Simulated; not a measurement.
# Charge state −1 of As_Al in Al2O3 (R-3c), part 3 of 3

How does the lattice of Al2O3 (R-3c) respond to As_Al at charge −1, and which states lie at the filling edge? The model is a cell of 80 host atoms with 1 Al taken out and 1 As put in.

Plane-wave PAW DFT, PBEsol; relaxation and single points of a defect supercell at fixed charge in a uniform background.

So far. Step 3 (Levels and charges at this geometry): Under PBEsol at the first k-point of a 2×2×2 shifted mesh, the highest filled state is spin up, spread over 3 of 80 atoms, and the lowest empty one, 0.98 eV above it, is spin down, spread over 3 of 80 atoms.

## 3. Levels and charges at this geometry (continued)

Level of this step: plane-wave PAW DFT, PBEsol; single point of a charged defect supercell on the structure relaxed with PBEsol; PAW set soft_1.

Electrostatic potential energy in the ac plane at fractional y = 0.426, through the centre, with atoms of As and O and Al within 0.45 Å of it. With pseudopotentials it is smooth inside the atoms' cores, unlike the true potential.

Ten even steps from '_' (-23 eV) to '@' (14 eV), each cell a mean:
```
%%@@@@@@@@@@@@@@%%**++%%%%++**%%@@@@@@@@@@@@%%##==**%%**++
++%%@@@@@@@@%%%%%%##++##@@@@++##@@@@@@@@@@%%%%%%++**@@@@**
==##@@@@@@%%%%####%%**++**%%++++%%@@@@@@%%####%%##++**%%##
==##%%@@@@%%##****##%%##++++==++%%@@@@%%##****##%%%%**++==
##%%@@@@@@%%##++++++##%%%%######%%@@@@@@%%**==++**%%%%####
++%%@@@@@@@@##**++++##%%%%++==##@@@@@@@@%%##++==++##%%**--
__--%%@@@@%%::..==####%%%%==__..**@@@@@@@@##******##%%**__
__..**%%@@%%--____==%%@@@@%%::__--##%%@@@@==__..**%%@@@@++
##**##%%%%@@##--__::%%@@@@@@%%****##%%%%@@**..__..%%@@@@@@
@@@@@@%%%%%%@@%%##**####%%@@@@@@@@%%%%%%%%%%**::..##@@@@@@
@@@@@@@@@@@@@@@@@@%%++====++%%@@@@@@@@%%%%@@%%##**##%%@@@@
@@@@@@@@@@@@@@@@@@%%++++##**==##@@@@@@@@@@@@%%##++==++**%%
##@@@@@@@@@@@@@@@@@@**++@@@@%%==##@@@@@@@@@@@@##==**%%**++
++%%@@@@@@@@%%%%@@@@%%****@@@@++++%%@@@@@@%%%%%%**++@@@@##
==**@@@@@@%%%%##%%@@@@%%**++++====##@@@@%%%%##%%%%++++%%##
==**%%@@@@%%##++++**%%@@@@%%**++**%%%%%%%%##**##%%%%**++==
##%%%%@@@@@@##++====**%%@@@@@@@@%%@@@@@@%%**++++**%%%%####
++%%@@@@@@@@%%##++==++##%%%%##@@@@@@@@@@@@##**++++##%%##--
__::##@@@@@@%%****####%%%%==__::##@@@@@@@@##******##%%##..
..__++%%@@@@##..__==%%@@@@##..__::##@@@@@@==__..**%%@@@@**
##++**%%%%@@%%==____++@@@@@@##----**%%%%@@**..__..%%@@@@@@
@@@@@@%%%%%%@@%%++::==%%@@@@@@@@%%%%%%%%@@@@**::::##@@@@@@
@@@@@@@@@@@@@@@@%%##**##%%@@@@@@@@@@@@@@@@@@%%##**##%%@@@@
@@@@@@@@@@@@@@@@%%**====++##@@@@@@@@@@@@@@@@%%##++==++**%%
```
Columns run along a (10.3 Å; values clipped at the 3rd and 97th percentile), rows up along c (10.3 Å). Atoms in or near the plane, at fractional coordinates: As at (0.45, 0.45), O at (0.03, 0.22), O at (0.28, 0.13), Al at (0.42, 0.93), O at (0.02, 0.72), O at (0.25, 0.66), Al at (0.93, 0.43), O at (0.53, 0.20), O at (0.78, 0.13), Al at (0.92, 0.93), O at (0.53, 0.72), O at (0.78, 0.62).

Valence density in the ac plane at fractional y = 0.426, through the centre, with atoms of As and O and Al within 0.45 Å of it. It is the smooth field of the valence electrons, not physical close to the nuclei.

Ten steps, logarithmic in the rise over the least value, from '_' (0 e/Å³) to '@' (25 e/Å³), each cell a mean:
```
__________..........____________________........__________
__..______..::::::....________..________..::::::..________
____________..::::::..__________________..::::::....______
____________....::..........______________..::::..........
..________................::::..____________..........::::
--::..__..::::::....__..::--==--..______........__..::--==
++==::....--==++==::....::==++++--..____::----::......--++
++++--....::==**++==..__..::==++==::..__::==++++--....::==
------::....::==++==::..__..::----::..__..--++**++::..__..
__......______::----::....____........____..--++==--..____
________________....::::::::..______________..::--::..____
__________________..::==****--..______________........____
__________......____::==%%@@##--..______........__________
__..______..::::......::**%%%%++::..____..::::::..________
__________..::::::..__..::==++--::..____..::::::....______
____________....::..____....::::..________..::::..........
....__________..................____________..........::::
--::..______......____..::----::..______........__..::--==
++==::..__..::----::....::==++++--..____::----::......--++
++++--::__..--++++==::....--++**++::..__::==++++--..__..--
------::....::==**++--..__..--====--..__..--++**++::..__..
__......____..::==++==::______::::::..____..--====--..____
________________..::--::..__________________..::--::..____
____________..____........____________________........____
```
Columns run along a (10.3 Å), rows up along c (10.3 Å). Atoms in or near the plane, at fractional coordinates: As at (0.45, 0.45), O at (0.03, 0.22), O at (0.28, 0.13), Al at (0.42, 0.93), O at (0.02, 0.72), O at (0.25, 0.66), Al at (0.93, 0.43), O at (0.53, 0.20), O at (0.78, 0.13), Al at (0.92, 0.93), O at (0.53, 0.72), O at (0.78, 0.62).

From the caveats of place-levels on the PBEsol run of this state at a 2×2×2 shifted mesh, each cut to its opening words:

- charge −1 (1 μB): its alignment with the host at atomic sites is doubtful: the mean over the far sites moves by -0.0819 eV from their farther parts to their nearer, more than [...]
- charge −1 (1 μB): its displacements don't fall off away from the defect: farther atoms stand 0.016 Å off the host's places

## 4. Outcome

```
charge                                                                 : −1
total moment                                                           : 1.00 μB, locked in the input
energy gained in the first finished relaxation of this state as set up : 5.52 eV, from the randomly displaced start
largest displacement from the ideal sites                              : 0.60 Å
neighbours of As2                                                      : O 1.98, O 1.98, O 1.98, O 2.57, O 2.57, O 2.57 Å
correction by place-levels, image charge and alignment (PBEsol)        : 0.06 eV
move of As2 off its site                                               : 0.60 Å
highest filled state at the first k-point                              : spin up, spread over 3 of 80 atoms
lowest empty state at the first k-point                                : 0.98 eV above it, spin down, spread over 3 of 80 atoms
largest contact hyperfine coupling                                     : -176 MHz (75As, As2)
```

In words: At charge −1 the cell relaxes by 5.52 eV from its start (a figure that depends in part on that start) in its first finished relaxation; after the last one (PBEsol) atoms stand up to 0.60 Å from the ideal sites; at the first k-point the highest filled state is spread over 3 of 80 atoms and the lowest empty one lies 0.98 eV above it. place-levels (PBEsol) holds charge −1 at 1 μB, and puts (0/−1) at 5.16 eV above the valence top, with a gap of 6.04 eV. The energy fell by 5.519 eV from the randomly displaced start; against the sites as typed, As2 ends farthest off, by 0.60 Å, once the mean shift is taken out. As2 ends 0.61 Å from where it was put, so the defect's name tells the start alone. Against a neutral run at the same places, place-levels reads the difference in charge as narrow (0.89 Å where it is widest against the cell, wide from 1.36 Å); the carrier so read can be that of either run. Keep in mind: PBEsol makes the gap too small and tends to spread out bound carriers.

Measured cost of this study's runs, whether or not they are used above, on shared hosts:

| run | level | formula | atoms | charge | k-mesh | cutoff | hardware | runs | wall time |
| --- | --- | --- | --- | --- | --- | --- | --- | --- | --- |
| relaxation of atoms | PBEsol, spin-polarised | Al31AsO48 | 80 | -1 to +1 | 1×1×1 | 420 eV | 4 threads of Arm Neoverse V1 | 2 | 94 s to 2.7 min each |
| relaxation of atoms | PBEsol | Al31AsO48; Al2O3 | 80 | 0 to +2 | 1×1×1 | 420 eV | 4 threads of Arm Neoverse V1 | 3 | 35 to 61 s each |
| write-host-input (post-processing) | PBEsol | Al2O3 | 10 | 0 | – | – | 4 threads of Arm Neoverse V1 | 2 | 0.43 to 0.59 s each |
| relaxation of atoms and bands | PBEsol | Al2O3 | 10 | 0 | 2×2×2 | 420 eV | 4 threads of Arm Neoverse V1 | 1 | 2.7 s |
| SCF and fields at the nuclei, from a saved state | PBEsol, spin-polarised | Al31AsO48 | 80 | -1 to +1 | 2×2×2 | 420 eV | 4 threads of Arm Neoverse V1 | 2 | 2.4 to 2.5 min each |
| SCF, from a saved state | PBEsol | Al31AsO48 | 80 | 0 to +2 | 2×2×2 | 420 eV | 4 threads of Arm Neoverse V1 | 5 | 32 to 69 s each |
| SCF and bands | PBEsol | Al2O3 | 10 | 0 | 4×4×4 | 420 eV | 4 threads of Arm Neoverse V1 | 1 | 2.9 s |
| place-levels (post-processing) | PBEsol | Al31AsO48 | 80 | 0 | – | – | 4 threads of Arm Neoverse V1 | 2 | 0.15 to 0.48 s each |
| cell relaxation | PBEsol | Al2O3 | 10 | 0 | 7×7×7 | 420 eV | 4 threads of Arm Neoverse V1 | 1 | 14 s |
| DFPT phonons | PBEsol | Al2O3 | 10 | 0 | 6×6×6 | 420 eV | 4 threads of Arm Neoverse V1 | 1 | 88 s |
| SCF | PBEsol | Al2O3 | 10 to 80 | 0 | 1×1×1 to 7×7×7 | 420 eV | 4 threads of Arm Neoverse V1 | 2 | 1.8 to 5.4 s each |
| cell relaxation | PBEsol | Al; As | 1 to 2 | 0 | 12×12×12 to 16×16×16 | 420 eV | 2 threads of Arm Neoverse V2 | 2 | 2.1 to 23 s each |
| relaxation of atoms | PBEsol, spin-polarised | O | 2 | 0 | 1×1×1 | 420 eV | 2 threads of Arm Neoverse V2 | 1 | 40 s |

Each time is that of one step. Some steps read the files of earlier runs, which need not all be listed here.

[Logs are printed without paths, hosts, clocks, repeated set-up lines and the standing remarks that a program may print on its own settings, such as how far it seeks lower states.]

[Hosts, paths, dates, database ids (printed as entryN), source tags and the programs' standing remarks are cut or masked in the printed files.]

[A defect's name tells the site on which it was built; relaxed atoms can leave that site.]

[For some hosts the program warned that the k-mesh of the response run may be too coarse for force constants and the static dielectric constant; such warnings are not shown here.]
